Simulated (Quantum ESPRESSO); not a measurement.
# InP: band edges against volume, part 2 of 3

How do the gap and the masses of InP follow its volume? The cell was relaxed beforehand at this level; its volume lies 5.1 % over that of the starting entry.

Quantum ESPRESSO 7.5; DFT PBE, scalar-relativistic, plane waves, PseudoDojo norm-conserving pseudopotentials, table sr-pbe-0.4.1-standard.

So far, gap (eV): step 4 (band edges, V/V0 = 1) 0.434; step 6 (cell volume -2.0 %) 0.545; step 8 (cell volume +2.0 %) 0.325.

The database entry behind the starting cell differs from later determinations by our own check (0.1 to 0.3 % short, probably kX units), so it need not match the best structure at ambient conditions.

## (10) Band edges, V/V0 = 0.96

Input file bands.in:

```
&control
  verbosity = 'high'
   calculation = 'bands'
   prefix = 'x'
   outdir = './tmp'
   pseudo_dir = './pseudo'
/
&system
  nbnd = 17
   ibrav = 0
   nat = 2
   ntyp = 2
   ecutwfc = 70.0
   occupations = 'smearing'
   smearing = 'gaussian'
   degauss = 0.001
/
&electrons
  diago_full_acc = .true.
  diago_thr_init = 1.0d-9
   conv_thr = 1.0d-10
   mixing_beta = 0.7
   electron_maxstep = 100
/
ATOMIC_SPECIES
 In    114.8180  In.upf
 P      30.9738  P.upf
CELL_PARAMETERS angstrom
     0.000000000    2.939630527    2.939630527
     2.939630527    0.000000000    2.939630527
     2.939630527    2.939630527    0.000000000
ATOMIC_POSITIONS crystal
 In     0.000000000   0.000000000   0.000000000
 P      0.750000000   0.750000000   0.750000000
K_POINTS crystal
 106
   0.000000000  0.000000000  0.000000000 1
   0.000000000  0.003742854  0.003742854 1
   0.003742854  0.000000000  0.003742854 1
   0.003742854  0.003742854  0.000000000 1
   0.002646597  0.002646597  0.005293195 1
  -0.002646597  0.002646597  0.000000000 1
   0.002646597  0.005293195  0.002646597 1
  -0.002646597  0.000000000  0.002646597 1
      [... 98 more points cut here ...]
```

Command:

```bash
$ OMP_NUM_THREADS=1 mpirun -n 4 pw.x -nk 4 -in bands.in > bands.out
```

Log:

```text
[banner, memory and clock lines left out]
Program PWSCF v.7.5

     Atomic positions and unit cell read from directory:
     ./tmp/x.save/

     Message from routine setup:
     using ibrav=0 with symmetry is DISCOURAGED, use correct ibrav instead

     G-vector sticks info

     bravais-lattice index     =            0
     lattice parameter (alat)  =       7.8561  a.u.
     unit-cell volume          =     342.8505 (a.u.)^3
     number of atoms/cell      =            2
     number of atomic types    =            2
     number of electrons       =        18.00
[...]
k = 0.0053 0.0000-0.0000 (  3399 PWs)   bands (ev):

    -7.1981  -7.1981  -7.1981  -7.0541  -7.0541  -4.4262   7.0240   7.0282
[...]
18.2439

          k = 0.0000 0.0053-0.0000 (  3399 PWs)   bands (ev):

[...]
18.2439

          k =-0.0000 0.0000 0.0053 (  3399 PWs)   bands (ev):

[...]
18.2439

     [... levels at further points cut ...]
          k = 0.0115-0.0115-0.0115 (  3425 PWs)   bands (ev):

    -7.1984  -7.1980  -7.1980  -7.0541  -7.0541  -4.4234   6.9598   7.0253
     7.0253   7.7468  11.1167  11.1221  11.1221  15.5878  16.4073  16.4073
    18.2258

     XML data file, pseudopotentials, collected wavefunctions
```

Elapsed: 24 s, on 4 MPI ranks of Arm Neoverse V2, shared host; peak memory 0.17 GiB; 96 s of CPU time.

Principal masses from central differences at 0.008 and 0.03 1/Å; none where several bands meet, where no mass tensor could be fitted or where the gap at the point is too small for a parabola; 0.04 and 0.08 1/Å away from Γ, extrapolated to zero step, since the plane-wave count jumps with k. Band extrema:

```csv
band,point,k1,k2,k3,valleys in the zone,degeneracy,E - E_VBM (eV),direct gap there (eV),m1 (m_e),m2 (m_e),m3 (m_e),DOS mass of one valley (m_e),conductivity mass (m_e),non-parabolicity (1/eV)
conduction,Γ,0,0,0,1,1,0.6581,0.6581,0.052,0.052,0.052,0.052,0.052,1.6
valence,Γ,0,0,0,1,3,0,0.6581,-,-,-,-,-,-
```

The gap is 0.658 eV, +225 meV against the first member of the series.

## (11) Cell, V/V0 = 1.04

The cell differs from the one that the last finished run ended in (a 4.157 → 4.270 Å, b 4.157 → 4.270 Å, c 4.157 → 4.270 Å).

Input file scf.in:

```
&control
   calculation = 'scf'
   prefix = 'x'
   outdir = './tmp'
   pseudo_dir = './pseudo'
   tprnfor = .true.
   tstress = .true.
/
&system
   ibrav = 0
   nat = 2
   ntyp = 2
   ecutwfc = 70.0
   occupations = 'smearing'
   smearing = 'gaussian'
   degauss = 0.001
/
&electrons
   conv_thr = 1.0d-10
   mixing_beta = 0.7
   electron_maxstep = 100
/
ATOMIC_SPECIES
 In    114.8180  In.upf
 P      30.9738  P.upf
CELL_PARAMETERS angstrom
     0.000000000    3.019118209    3.019118209
     3.019118209    0.000000000    3.019118209
     3.019118209    3.019118209    0.000000000
ATOMIC_POSITIONS crystal
 In     0.000000000   0.000000000   0.000000000
 P      0.750000000   0.750000000   0.750000000
K_POINTS automatic
 6 6 6 0 0 0
```

Command:

```bash
$ OMP_NUM_THREADS=1 mpirun -n 4 pw.x -nk 4 -in scf.in > scf.out
```

Log:

```text
[banner, memory and clock lines left out]
Program PWSCF v.7.5

     Message from routine setup:
     using ibrav=0 with symmetry is DISCOURAGED, use correct ibrav instead

     G-vector sticks info

     bravais-lattice index     =            0
     lattice parameter (alat)  =       8.0685  a.u.
     unit-cell volume          =     371.4214 (a.u.)^3
     number of atoms/cell      =            2
     number of atomic types    =            2
[...]
Total force =     0.000000     Total SCF correction =     0.000000

     Computing stress (Cartesian axis) and pressure

          total   stress  (Ry/bohr**3)                   (kbar)     P=      -21.14
  -0.00014369  -0.00000000  -0.00000000          -21.14       -0.00       -0.00
  -0.00000000  -0.00014369  -0.00000000           -0.00      -21.14       -0.00
  -0.00000000  -0.00000000  -0.00014369           -0.00       -0.00      -21.14

     XML data file, charge density, pseudopotentials, collected wavefunctions
[key lines of the parts left out:]
!    total energy              =    -146.78757722 Ry
the Fermi energy is     6.1900 ev
convergence has been achieved in  10 iterations
```

Run time: 4.6 s. Hardware: 4 MPI ranks; peak memory 0.17 GiB.

The pressure is -2.11 GPa.

The run ends at a pressure of -2.11 GPa.

## (12) Band edges, V/V0 = 1.04

Input file bands.in:

```
&control
  verbosity = 'high'
   calculation = 'bands'
   prefix = 'x'
   outdir = './tmp'
   pseudo_dir = './pseudo'
/
&system
  nbnd = 17
   ibrav = 0
   nat = 2
   ntyp = 2
   ecutwfc = 70.0
   occupations = 'smearing'
   smearing = 'gaussian'
   degauss = 0.001
/
&electrons
  diago_full_acc = .true.
  diago_thr_init = 1.0d-9
   conv_thr = 1.0d-10
   mixing_beta = 0.7
   electron_maxstep = 100
/
ATOMIC_SPECIES
 In    114.8180  In.upf
 P      30.9738  P.upf
CELL_PARAMETERS angstrom
     0.000000000    3.019118209    3.019118209
     3.019118209    0.000000000    3.019118209
     3.019118209    3.019118209    0.000000000
ATOMIC_POSITIONS crystal
 In     0.000000000   0.000000000   0.000000000
 P      0.750000000   0.750000000   0.750000000
K_POINTS crystal
 106
   0.000000000  0.000000000  0.000000000 1
   0.000000000  0.003844061  0.003844061 1
   0.003844061  0.000000000  0.003844061 1
   0.003844061  0.003844061  0.000000000 1
   0.002718161  0.002718161  0.005436323 1
  -0.002718161  0.002718161  0.000000000 1
   0.002718161  0.005436323  0.002718161 1
  -0.002718161  0.000000000  0.002718161 1
      [... 98 more points cut here ...]
```

Command:

```bash
$ OMP_NUM_THREADS=1 mpirun -n 4 pw.x -nk 4 -in bands.in > bands.out
```

Log:

```text
[banner, memory and clock lines left out]
Program PWSCF v.7.5

     Atomic positions and unit cell read from directory:
     ./tmp/x.save/

     Message from routine setup:
     using ibrav=0 with symmetry is DISCOURAGED, use correct ibrav instead

     G-vector sticks info

     bravais-lattice index     =            0
     lattice parameter (alat)  =       8.0685  a.u.
     unit-cell volume          =     371.4214 (a.u.)^3
     number of atoms/cell      =            2
     number of atomic types    =            2
     number of electrons       =        18.00
[...]
k = 0.0054-0.0000 0.0000 (  3695 PWs)   bands (ev):

    -8.0301  -8.0301  -8.0301  -7.9208  -7.9208  -4.8878   6.0448   6.0569
[...]
17.0775

          k =-0.0000 0.0054 0.0000 (  3695 PWs)   bands (ev):

[...]
17.0775

          k = 0.0000-0.0000 0.0054 (  3695 PWs)   bands (ev):

[...]
17.0775

     [... levels at further points cut ...]
          k = 0.0118-0.0118-0.0118 (  3695 PWs)   bands (ev):

    -8.0303  -8.0300  -8.0300  -7.9208  -7.9208  -4.8853   5.9310   6.0542
     6.0542   6.3944  10.1296  10.1354  10.1354  14.2540  15.3064  15.3064
    17.0594

     XML data file, pseudopotentials, collected wavefunctions
```

Run time: 25 s. Hardware: 4 MPI ranks; peak memory 0.17 GiB; 100 s of CPU time.

Principal masses from central differences at 0.008 and 0.03 1/Å; none where several bands meet, where no mass tensor could be fitted or where the gap at the point is too small for a parabola; 0.04 and 0.08 1/Å away from Γ, extrapolated to zero step, since the plane-wave count jumps with k. Band extrema:

```csv
band,point,k1,k2,k3,valleys in the zone,degeneracy,E - E_VBM (eV),direct gap there (eV),m1 (m_e),m2 (m_e),m3 (m_e),DOS mass of one valley (m_e),conductivity mass (m_e),non-parabolicity (1/eV)
conduction,Γ,0,0,0,1,1,0.2186,0.2186,0.0194,0.0194,0.0194,0.0194,0.0194,4.1
valence,Γ,0,0,0,1,3,0,0.2186,-,-,-,-,-,-
```

The gap is 0.219 eV, -215 meV against the first member of the series.

## (13) Cell, V/V0 = 0.94

The cell differs from the one that the last finished run ended in (a 4.270 → 4.128 Å, b 4.270 → 4.128 Å, c 4.270 → 4.128 Å).

Changes to scf.in since step 11:

```diff
@@ -26,5 +26,5 @@
 CELL_PARAMETERS angstrom
-     0.000000000    3.019118209    3.019118209
-     3.019118209    0.000000000    3.019118209
-     3.019118209    3.019118209    0.000000000
+     0.000000000    2.919072998    2.919072998
+     2.919072998    0.000000000    2.919072998
+     2.919072998    2.919072998    0.000000000
 ATOMIC_POSITIONS crystal
```

Command:

```bash
$ OMP_NUM_THREADS=1 mpirun -n 4 pw.x -nk 4 -in scf.in > scf.out
```

Log:

```text
[banner, memory and clock lines left out]
Program PWSCF v.7.5

     Message from routine setup:
     using ibrav=0 with symmetry is DISCOURAGED, use correct ibrav instead

     G-vector sticks info

     bravais-lattice index     =            0
     lattice parameter (alat)  =       7.8012  a.u.
     unit-cell volume          =     335.7078 (a.u.)^3
     number of atoms/cell      =            2
     number of atomic types    =            2
[...]
Total force =     0.000000     Total SCF correction =     0.000000

     Computing stress (Cartesian axis) and pressure

          total   stress  (Ry/bohr**3)                   (kbar)     P=       43.05
   0.00029265  -0.00000000  -0.00000000           43.05       -0.00       -0.00
  -0.00000000   0.00029265  -0.00000000           -0.00       43.05       -0.00
  -0.00000000  -0.00000000   0.00029265           -0.00       -0.00       43.05

     XML data file, charge density, pseudopotentials, collected wavefunctions
[key lines of the parts left out:]
!    total energy              =    -146.78563482 Ry
the Fermi energy is     7.9464 ev
convergence has been achieved in   9 iterations
```

Run time: 4.2 s. Hardware: 4 MPI ranks; peak memory 0.17 GiB.

The pressure is 4.30 GPa.

The run ends at a pressure of 4.30 GPa.

## (14) Band edges, V/V0 = 0.94

Input file bands.in:

```
&control
  verbosity = 'high'
   calculation = 'bands'
   prefix = 'x'
   outdir = './tmp'
   pseudo_dir = './pseudo'
/
&system
  nbnd = 17
   ibrav = 0
   nat = 2
   ntyp = 2
   ecutwfc = 70.0
   occupations = 'smearing'
   smearing = 'gaussian'
   degauss = 0.001
/
&electrons
  diago_full_acc = .true.
  diago_thr_init = 1.0d-9
   conv_thr = 1.0d-10
   mixing_beta = 0.7
   electron_maxstep = 100
/
ATOMIC_SPECIES
 In    114.8180  In.upf
 P      30.9738  P.upf
CELL_PARAMETERS angstrom
     0.000000000    2.919072998    2.919072998
     2.919072998    0.000000000    2.919072998
     2.919072998    2.919072998    0.000000000
ATOMIC_POSITIONS crystal
 In     0.000000000   0.000000000   0.000000000
 P      0.750000000   0.750000000   0.750000000
K_POINTS crystal
 106
   0.000000000  0.000000000  0.000000000 1
   0.000000000  0.003716679  0.003716679 1
   0.003716679  0.000000000  0.003716679 1
   0.003716679  0.003716679  0.000000000 1
   0.002628089  0.002628089  0.005256178 1
  -0.002628089  0.002628089  0.000000000 1
   0.002628089  0.005256178  0.002628089 1
  -0.002628089  0.000000000  0.002628089 1
      [... 98 more points cut here ...]
```

Command:

```bash
$ OMP_NUM_THREADS=1 mpirun -n 4 pw.x -nk 4 -in bands.in > bands.out
```

Log:

```text
[banner, memory and clock lines left out]
Program PWSCF v.7.5

     Atomic positions and unit cell read from directory:
     ./tmp/x.save/

     Message from routine setup:
     using ibrav=0 with symmetry is DISCOURAGED, use correct ibrav instead

     G-vector sticks info

     bravais-lattice index     =            0
     lattice parameter (alat)  =       7.8012  a.u.
     unit-cell volume          =     335.7078 (a.u.)^3
     number of atoms/cell      =            2
     number of atomic types    =            2
     number of electrons       =        18.00
[...]
k = 0.0053-0.0000 0.0000 (  3295 PWs)   bands (ev):

    -6.9730  -6.9729  -6.9729  -6.8184  -6.8184  -4.2998   7.2954   7.2989
[...]
18.5638

          k =-0.0000 0.0053 0.0000 (  3295 PWs)   bands (ev):

[...]
18.5638

          k = 0.0000-0.0000 0.0053 (  3295 PWs)   bands (ev):

[...]
18.5638

     [... levels at further points cut ...]
          k = 0.0114-0.0114-0.0114 (  3326 PWs)   bands (ev):

    -6.9733  -6.9728  -6.9728  -6.8184  -6.8184  -4.2970   7.2373   7.2960
     7.2960   8.1263  11.3876  11.3928  11.3928  15.9575  16.7105  16.7105
    18.5458

     XML data file, pseudopotentials, collected wavefunctions
```

Elapsed: 24 s, on 4 MPI ranks; peak memory 0.17 GiB; 96 s of CPU time.

Principal masses from central differences at 0.008 and 0.03 1/Å; none where several bands meet, where no mass tensor could be fitted or where the gap at the point is too small for a parabola; 0.04 and 0.08 1/Å away from Γ, extrapolated to zero step, since the plane-wave count jumps with k. Band extrema:

```csv
band,point,k1,k2,k3,valleys in the zone,degeneracy,E - E_VBM (eV),direct gap there (eV),m1 (m_e),m2 (m_e),m3 (m_e),DOS mass of one valley (m_e),conductivity mass (m_e),non-parabolicity (1/eV)
conduction,Γ,0,0,0,1,1,0.7737,0.7737,0.06,0.06,0.06,0.06,0.06,1.4
valence,Γ,0,0,0,1,3,0,0.7737,-,-,-,-,-,-
```

The gap is 0.774 eV, +340 meV against the first member of the series.

## (15) Cell, V/V0 = 1.06

The cell differs from the one that the last finished run ended in (a 4.128 → 4.297 Å, b 4.128 → 4.297 Å, c 4.128 → 4.297 Å).

Changes to scf.in since step 13:

```diff
@@ -26,5 +26,5 @@
 CELL_PARAMETERS angstrom
-     0.000000000    2.919072998    2.919072998
-     2.919072998    0.000000000    2.919072998
-     2.919072998    2.919072998    0.000000000
+     0.000000000    3.038348780    3.038348780
+     3.038348780    0.000000000    3.038348780
+     3.038348780    3.038348780    0.000000000
 ATOMIC_POSITIONS crystal
```

Command:

```bash
$ OMP_NUM_THREADS=1 mpirun -n 4 pw.x -nk 4 -in scf.in > scf.out
```

Log:

```text
[banner, memory and clock lines left out]
Program PWSCF v.7.5

     Message from routine setup:
     using ibrav=0 with symmetry is DISCOURAGED, use correct ibrav instead

     G-vector sticks info

     bravais-lattice index     =            0
     lattice parameter (alat)  =       8.1199  a.u.
     unit-cell volume          =     378.5641 (a.u.)^3
     number of atoms/cell      =            2
     number of atomic types    =            2
[...]
Total force =     0.000000     Total SCF correction =     0.000000

     Computing stress (Cartesian axis) and pressure

          total   stress  (Ry/bohr**3)                   (kbar)     P=      -30.13
  -0.00020481   0.00000000   0.00000000          -30.13        0.00        0.00
   0.00000000  -0.00020481   0.00000000            0.00      -30.13        0.00
   0.00000000   0.00000000  -0.00020481            0.00        0.00      -30.13

     XML data file, charge density, pseudopotentials, collected wavefunctions
[key lines of the parts left out:]
!    total energy              =    -146.78633107 Ry
the Fermi energy is     5.8957 ev
convergence has been achieved in  10 iterations
```

Elapsed: 4.7 s, on 4 MPI ranks; peak memory 0.17 GiB.

The pressure is -3.01 GPa.

The run ends at a pressure of -3.01 GPa.

## (16) Band edges, V/V0 = 1.06

Input file bands.in:

```
&control
  verbosity = 'high'
   calculation = 'bands'
   prefix = 'x'
   outdir = './tmp'
   pseudo_dir = './pseudo'
/
&system
  nbnd = 17
   ibrav = 0
   nat = 2
   ntyp = 2
   ecutwfc = 70.0
   occupations = 'smearing'
   smearing = 'gaussian'
   degauss = 0.001
/
&electrons
  diago_full_acc = .true.
  diago_thr_init = 1.0d-9
   conv_thr = 1.0d-10
   mixing_beta = 0.7
   electron_maxstep = 100
/
ATOMIC_SPECIES
 In    114.8180  In.upf
 P      30.9738  P.upf
CELL_PARAMETERS angstrom
     0.000000000    3.038348780    3.038348780
     3.038348780    0.000000000    3.038348780
     3.038348780    3.038348780    0.000000000
ATOMIC_POSITIONS crystal
 In     0.000000000   0.000000000   0.000000000
 P      0.750000000   0.750000000   0.750000000
K_POINTS crystal
 106
   0.000000000  0.000000000  0.000000000 1
   0.000000000  0.003868546  0.003868546 1
   0.003868546  0.000000000  0.003868546 1
   0.003868546  0.003868546  0.000000000 1
   0.002735475  0.002735475  0.005470950 1
  -0.002735475  0.002735475  0.000000000 1
   0.002735475  0.005470950  0.002735475 1
  -0.002735475  0.000000000  0.002735475 1
      [... 98 more points cut here ...]
```

Command:

```bash
$ OMP_NUM_THREADS=1 mpirun -n 4 pw.x -nk 4 -in bands.in > bands.out
```

Log:

```text
[banner, memory and clock lines left out]
Program PWSCF v.7.5

     Atomic positions and unit cell read from directory:
     ./tmp/x.save/

     Message from routine setup:
     using ibrav=0 with symmetry is DISCOURAGED, use correct ibrav instead

     G-vector sticks info

     bravais-lattice index     =            0
     lattice parameter (alat)  =       8.1199  a.u.
     unit-cell volume          =     378.5641 (a.u.)^3
     number of atoms/cell      =            2
     number of atomic types    =            2
     number of electrons       =        18.00
[...]
k = 0.0055-0.0000 0.0000 (  3719 PWs)   bands (ev):

    -8.2223  -8.2223  -8.2223  -8.1202  -8.1202  -4.9937   5.8180   5.8386
[...]
16.8112

          k =-0.0000 0.0055 0.0000 (  3719 PWs)   bands (ev):

[...]
16.8112

          k = 0.0000-0.0000 0.0055 (  3719 PWs)   bands (ev):

[...]
16.8112

     [... levels at further points cut ...]
          k = 0.0118-0.0118-0.0118 (  3719 PWs)   bands (ev):

    -8.2225  -8.2222  -8.2222  -8.1202  -8.1202  -4.9911   5.6831   5.8360
     5.8360   6.1022   9.9042   9.9102   9.9102  13.9528  15.0561  15.0561
    16.7931

     XML data file, pseudopotentials, collected wavefunctions
```

It took 25 s on 4 MPI ranks; peak memory 0.17 GiB.

Principal masses from central differences at 0.008 and 0.03 1/Å; none where several bands meet, where no mass tensor could be fitted or where the gap at the point is too small for a parabola; 0.04 and 0.08 1/Å away from Γ, extrapolated to zero step, since the plane-wave count jumps with k. Band extrema:

```csv
band,point,k1,k2,k3,valleys in the zone,degeneracy,E - E_VBM (eV),direct gap there (eV),m1 (m_e),m2 (m_e),m3 (m_e),DOS mass of one valley (m_e),conductivity mass (m_e),non-parabolicity (1/eV)
conduction,Γ,0,0,0,1,1,0.1149,0.1149,-,-,-,-,-,-
valence,Γ,0,0,0,1,3,0,0.1149,-,-,-,-,-,-
```

The gap is 0.115 eV, -319 meV against the first member of the series.

## (17) Cell, V/V0 = 0.91

The cell differs from the one that the last finished run ended in (a 4.297 → 4.084 Å, b 4.297 → 4.084 Å, c 4.297 → 4.084 Å).

Changes to scf.in since step 15:

```diff
@@ -26,5 +26,5 @@
 CELL_PARAMETERS angstrom
-     0.000000000    3.038348780    3.038348780
-     3.038348780    0.000000000    3.038348780
-     3.038348780    3.038348780    0.000000000
+     0.000000000    2.887682683    2.887682683
+     2.887682683    0.000000000    2.887682683
+     2.887682683    2.887682683    0.000000000
 ATOMIC_POSITIONS crystal
```

Command:

```bash
$ OMP_NUM_THREADS=1 mpirun -n 4 pw.x -nk 4 -in scf.in > scf.out
```

Log:

```text
[banner, memory and clock lines left out]
Program PWSCF v.7.5

     Message from routine setup:
     using ibrav=0 with symmetry is DISCOURAGED, use correct ibrav instead

     G-vector sticks info

     bravais-lattice index     =            0
     lattice parameter (alat)  =       7.7173  a.u.
     unit-cell volume          =     324.9937 (a.u.)^3
     number of atoms/cell      =            2
     number of atomic types    =            2
[...]
Total force =     0.000000     Total SCF correction =     0.000000

     Computing stress (Cartesian axis) and pressure

          total   stress  (Ry/bohr**3)                   (kbar)     P=       70.54
   0.00047954   0.00000000   0.00000000           70.54        0.00        0.00
   0.00000000   0.00047954   0.00000000            0.00       70.54        0.00
   0.00000000   0.00000000   0.00047954            0.00        0.00       70.54

     XML data file, charge density, pseudopotentials, collected wavefunctions
[key lines of the parts left out:]
!    total energy              =    -146.78152036 Ry
the Fermi energy is     8.4739 ev
convergence has been achieved in   9 iterations
```

Elapsed: 4.3 s, on 4 MPI ranks; peak memory 0.18 GiB.

The pressure is 7.05 GPa.

The run ends at a pressure of 7.05 GPa.

[end of part 2 of 3]

[Launcher and loader lines and one remark on files are left out of these logs.]

[Logs are printed without paths, hosts, clocks, repeated set-up lines and the standing remarks that a program may print on its own settings, such as how far it seeks lower states.]

[Hosts, paths, dates, database ids (printed as entryN), source tags and the programs' standing remarks are cut or masked in the printed files.]
